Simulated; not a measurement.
# BaMn2P2: which magnetic order is lowest

A self-consistent run ends on one state, which hangs on the start. Several orders of BaMn2P2 are therefore started and their energies compared.

Calculated with an electronic-structure code; PBE; plane-wave spin-polarised DFT, collinear, default PAW files, self-consistent single point.

The experiments to compare with:

For BaMn2P2 (literature sample), “Short- and long-range magnetic order in LaMnAsO” (2015, arxiv:1512.07085) quotes earlier work: moment (ordered moment per Mn at low temperature) 4.2 ± 0.1 μB [literature value in a comparison table; exact low temperature not stated].

This is a report of a sequence of runs, with most program output left out.

In doubt: couplings from runs with rigid moments are approximate, which bears on exchange couplings and what follows from them.

### 1. Starting point

Symmetry: I4/mmm, No. 139, tetragonal system. Conventional cell: a = 4.037 Å, b = 4.037 Å, c = 13.061 Å, α = 90.00°, β = 90.00°, γ = 90.00°. Nearest to Ba lie 8 P at 3.41 Å. Nearest to Mn lie 4 P at 2.46 Å. Nearest to P lie 4 Mn at 2.46 Å and 4 Ba at 3.41 Å. Farther neighbours are not listed.

### 2. Start 1: ferro ++

The density is converged from the given moments; the state reached depends on that start.

All moments start parallel, the simplest order.

File input.yaml:

```yaml
crystal:
  lattice:
    - [-2.0185, 2.0185, 6.5305]
    - [2.0185, -2.0185, 6.5305]
    - [2.0185, 2.0185, -6.5305]
  atoms:
    - { symbol: Ba, position: [0.0, 0.0, 0.0] }
    - { symbol: Mn, position: [0.75, 0.25, 0.5], spin: 3.5 }
    - { symbol: Mn, position: [0.25, 0.75, 0.5], spin: 3.5 }
    - { symbol: P, position: [0.357, 0.357, 0.0] }
    - { symbol: P, position: [0.643, 0.643, 0.0] }
magnetization:
  spin_polarized: true
kpoints:
  mp_grid: { grid: [16, 16, 16] }
hamiltonian:
  xc: pbe
scf:
  occupations: { method: fermi_dirac, width: 0.05 }
  lower_state_search: "off"
checkpoint:
  write: ground.run
  compress: false
  write_wavefunctions: false
  write_every: 100000
```

The run is started by

```bash
$ dft run input.yaml --threads 4 --pin off --max-ram 8192MiB --backend cpu --events-out ev --progress --plain --runs-dir out
```

Wall time 77 s (4 threads of Arm Neoverse V2, shared host); peak memory 1.7 GiB; 4.9 min of CPU time.

Site moment by atom:

```tsv
atom	site moment (μB)
Ba1	-0.01
Mn2	2.19
Mn3	2.19
P4	-0.11
P5	-0.11
```

The run ends ferromagnetic, with moments up to 2.19 μB.

### 3. Order 2, typed as antiferro q=(0,1/2,0) +−+−

Wavevectors q are in fractions of the reciprocal vectors of the first cell as typed.

Opposed moments come next; the k mesh has the same density, so that energies compare.

The cell is doubled to 10 atoms to hold this order.

input.yaml, the sections that differ from step 2:

```yaml
crystal:
  lattice:
    - [-2.0185, 2.0185, 6.5305]
    - [4.037, -4.037, 13.061]
    - [2.0185, 2.0185, -6.5305]
  atoms:
    - { symbol: Ba, position: [0.0, 0.0, 0.0] }
    - { symbol: Ba, position: [0.0, 0.5, 0.0] }
    - { symbol: Mn, position: [0.75, 0.125, 0.5], spin: 3.5 }
    - { symbol: Mn, position: [0.75, 0.625, 0.5], spin: -3.5 }
    - { symbol: Mn, position: [0.25, 0.375, 0.5], spin: 3.5 }
    - { symbol: Mn, position: [0.25, 0.875, 0.5], spin: -3.5 }
    - { symbol: P, position: [0.357, 0.1785, 0.0] }
    - { symbol: P, position: [0.357, 0.6785, 0.0] }
    - { symbol: P, position: [0.643, 0.3215, 0.0] }
    - { symbol: P, position: [0.643, 0.8215, 0.0] }
kpoints:
  mp_grid: { grid: [16, 8, 16] }
output:
  write_density: true
  write_potential: true
  elf: true
  volumetric_format: npy
# magnetization, hamiltonian, scf, checkpoint: as in step 2
```

Run time: 4 min. Hardware: 4 threads; peak memory 6.5 GiB; 16 min of CPU time.

Site moment by atom:

```tsv
atom	site moment (μB)
Ba1	0.00
Ba2	0.00
Mn3	3.11
Mn4	-3.11
Mn5	3.11
Mn6	-3.11
P7	-0.03
P8	0.03
P9	-0.03
P10	0.03
```

The run ends antiferromagnetic, with moments up to 3.11 μB, 68.1 meV an atom below the first run in free energy.

### 4. Order 3, typed as antiferro +−

A self-consistent run from these starting moments shows which magnetic state they lead to.

input.yaml, the sections that differ from step 3:

```yaml
crystal:
  lattice:
    - [-2.0185, 2.0185, 6.5305]
    - [2.0185, -2.0185, 6.5305]
    - [2.0185, 2.0185, -6.5305]
  atoms:
    - { symbol: Ba, position: [0.0, 0.0, 0.0] }
    - { symbol: Mn, position: [0.75, 0.25, 0.5], spin: 3.5 }
    - { symbol: Mn, position: [0.25, 0.75, 0.5], spin: -3.5 }
    - { symbol: P, position: [0.357, 0.357, 0.0] }
    - { symbol: P, position: [0.643, 0.643, 0.0] }
kpoints:
  mp_grid: { grid: [16, 16, 16] }
# magnetization, hamiltonian, scf, checkpoint: as in step 3
# output: removed
```

The job ended after 88 s (4 threads; peak memory 1.9 GiB).

Site moment by atom:

```tsv
atom	site moment (μB)
Ba1	0.00
Mn2	3.30
Mn3	-3.30
P4	0.00
P5	0.00
```

The run ends antiferromagnetic, with moments up to 3.30 μB, 144 meV an atom below the first run in free energy.

### 5. Start 4: antiferro q=(0,0,1/2) +−+−

This order needs a doubled cell of 10 atoms.

input.yaml, the sections that differ from step 4:

```yaml
crystal:
  lattice:
    - [-2.0185, 2.0185, 6.5305]
    - [2.0185, -2.0185, 6.5305]
    - [4.037, 4.037, -13.061]
  atoms:
    - { symbol: Ba, position: [0.0, 0.0, 0.0] }
    - { symbol: Ba, position: [0.0, 0.0, 0.5] }
    - { symbol: Mn, position: [0.75, 0.25, 0.25], spin: 3.5 }
    - { symbol: Mn, position: [0.75, 0.25, 0.75], spin: -3.5 }
    - { symbol: Mn, position: [0.25, 0.75, 0.25], spin: 3.5 }
    - { symbol: Mn, position: [0.25, 0.75, 0.75], spin: -3.5 }
    - { symbol: P, position: [0.357, 0.357, 0.0] }
    - { symbol: P, position: [0.357, 0.357, 0.5] }
    - { symbol: P, position: [0.643, 0.643, 0.0] }
    - { symbol: P, position: [0.643, 0.643, 0.5] }
kpoints:
  mp_grid: { grid: [16, 16, 8] }
# magnetization, hamiltonian, scf, checkpoint: as in step 4
```

The job ended after 1.9 min (4 threads; peak memory 4.6 GiB).

The run ends antiferromagnetic, with moments up to 3.29 μB, 82.6 meV an atom below the first run in free energy.

### 6. Ranking

Lowest of the starts tried; no proof of the ground state. Ranking, by row:

```tsv
typed order	final state	order kept	energy over the lowest (meV an atom)	energy (meV a magnetic atom)	largest moment (μB)	net moment (μB a cell)	atoms
antiferro +-	antiferromagnetic	yes	0	0	3.296	0	5
antiferro q=(0,0,1/2) +-+-	antiferromagnetic	yes	61.2	153	3.285	0	10
antiferro q=(0,1/2,0) +-+-	antiferromagnetic	yes	75.64	189.1	3.111	0	10
ferro ++	ferromagnetic	yes	143.8	359.4	2.191	4.381	5
```

### 7. Against a Heisenberg model

Couplings from a run on the lowest state (rigid moments), the nearest shells, then any above a tenth of the largest J:

```tsv
pair	distance (Å)	mean J (meV)	range within the shell (meV)
Mn–Mn	2.85	-58.3	0
Mn–Mn	4.04	-26.1	0
Mn–Mn	5.71	3.83	0
Mn–Mn	6.38	0.884	0
Mn–Mn	6.53	-4.83	0
Mn–Mn	7.13	-0.449	0
Mn–Mn	7.68	-0.523	1.6
Mn–Mn	8.07	1.27	0
```

With E = −Σ J e·e over ordered pairs, summed pair by pair out to 11.42 Å, the orders cost (meV a magnetic atom):

```tsv
typed order	self-consistent	from the couplings
antiferro +-	0.0	0.0
antiferro q=(0,0,1/2) +-+-	153.0	24.1
antiferro q=(0,1/2,0) +-+-	189.1	162.3
ferro ++	359.4	467.4
```

### 8. What came out

| Item | Value |
| --- | --- |
| lowest state found | antiferromagnetic (typed antiferro +−) |
| largest site moment in that state | 3.30 μB |
| net moment a cell in that state | 0 μB |
| next state | antiferromagnetic, 153 meV a magnetic atom higher |

Of the runs that finished, the antiferromagnetic state from the start «antiferro +−» lies lowest, with moments up to 3.30 μB, 153 meV a magnetic atom below the next, another antiferromagnetic state. The couplings rank the orders as the self-consistent runs do; the largest miss is 129 meV, on an order at 153 meV.

Caveats: Only free energies at a smearing of 0.05 eV are compared; with states at the Fermi level the differences shift at zero width. Only 4 distinct collinear end states were compared; further patterns, canted and longer-period orders are not in the ranking. Computed site moments are spin alone, inside a sphere; measured ones hold the orbital part as well. The cell is a database entry; whether it is the phase that this substance takes at low temperature was not checked, so the results belong to this structure alone. The program's own search for lower states was off in the run that this rests on.

Calculation against experiment:

| quantity | measured | PBE |
| --- | --- | --- |
| moment (Mn) (μB) | 4.2 | 3.30 (-21.5 %) |

Measured values from arxiv:1512.07085 (2015).

Verdict: The moment is off by -21.5 %. No cell relaxation is part of this session.

[Logs and program files are shortened in this print: banners, set-up blocks, solver, clock and traceback lines can be left out without a mark of their own.]

[Logs are printed without paths, hosts, clocks, repeated set-up lines and the standing remarks that a program may print on its own settings, such as how far it seeks lower states.]

[Hosts, paths, dates, database ids (printed as entryN), source tags and the programs' standing remarks are cut or masked in the printed files.]

[Where a cell is said to come from a database of computed structures, the database is the Materials Project.]
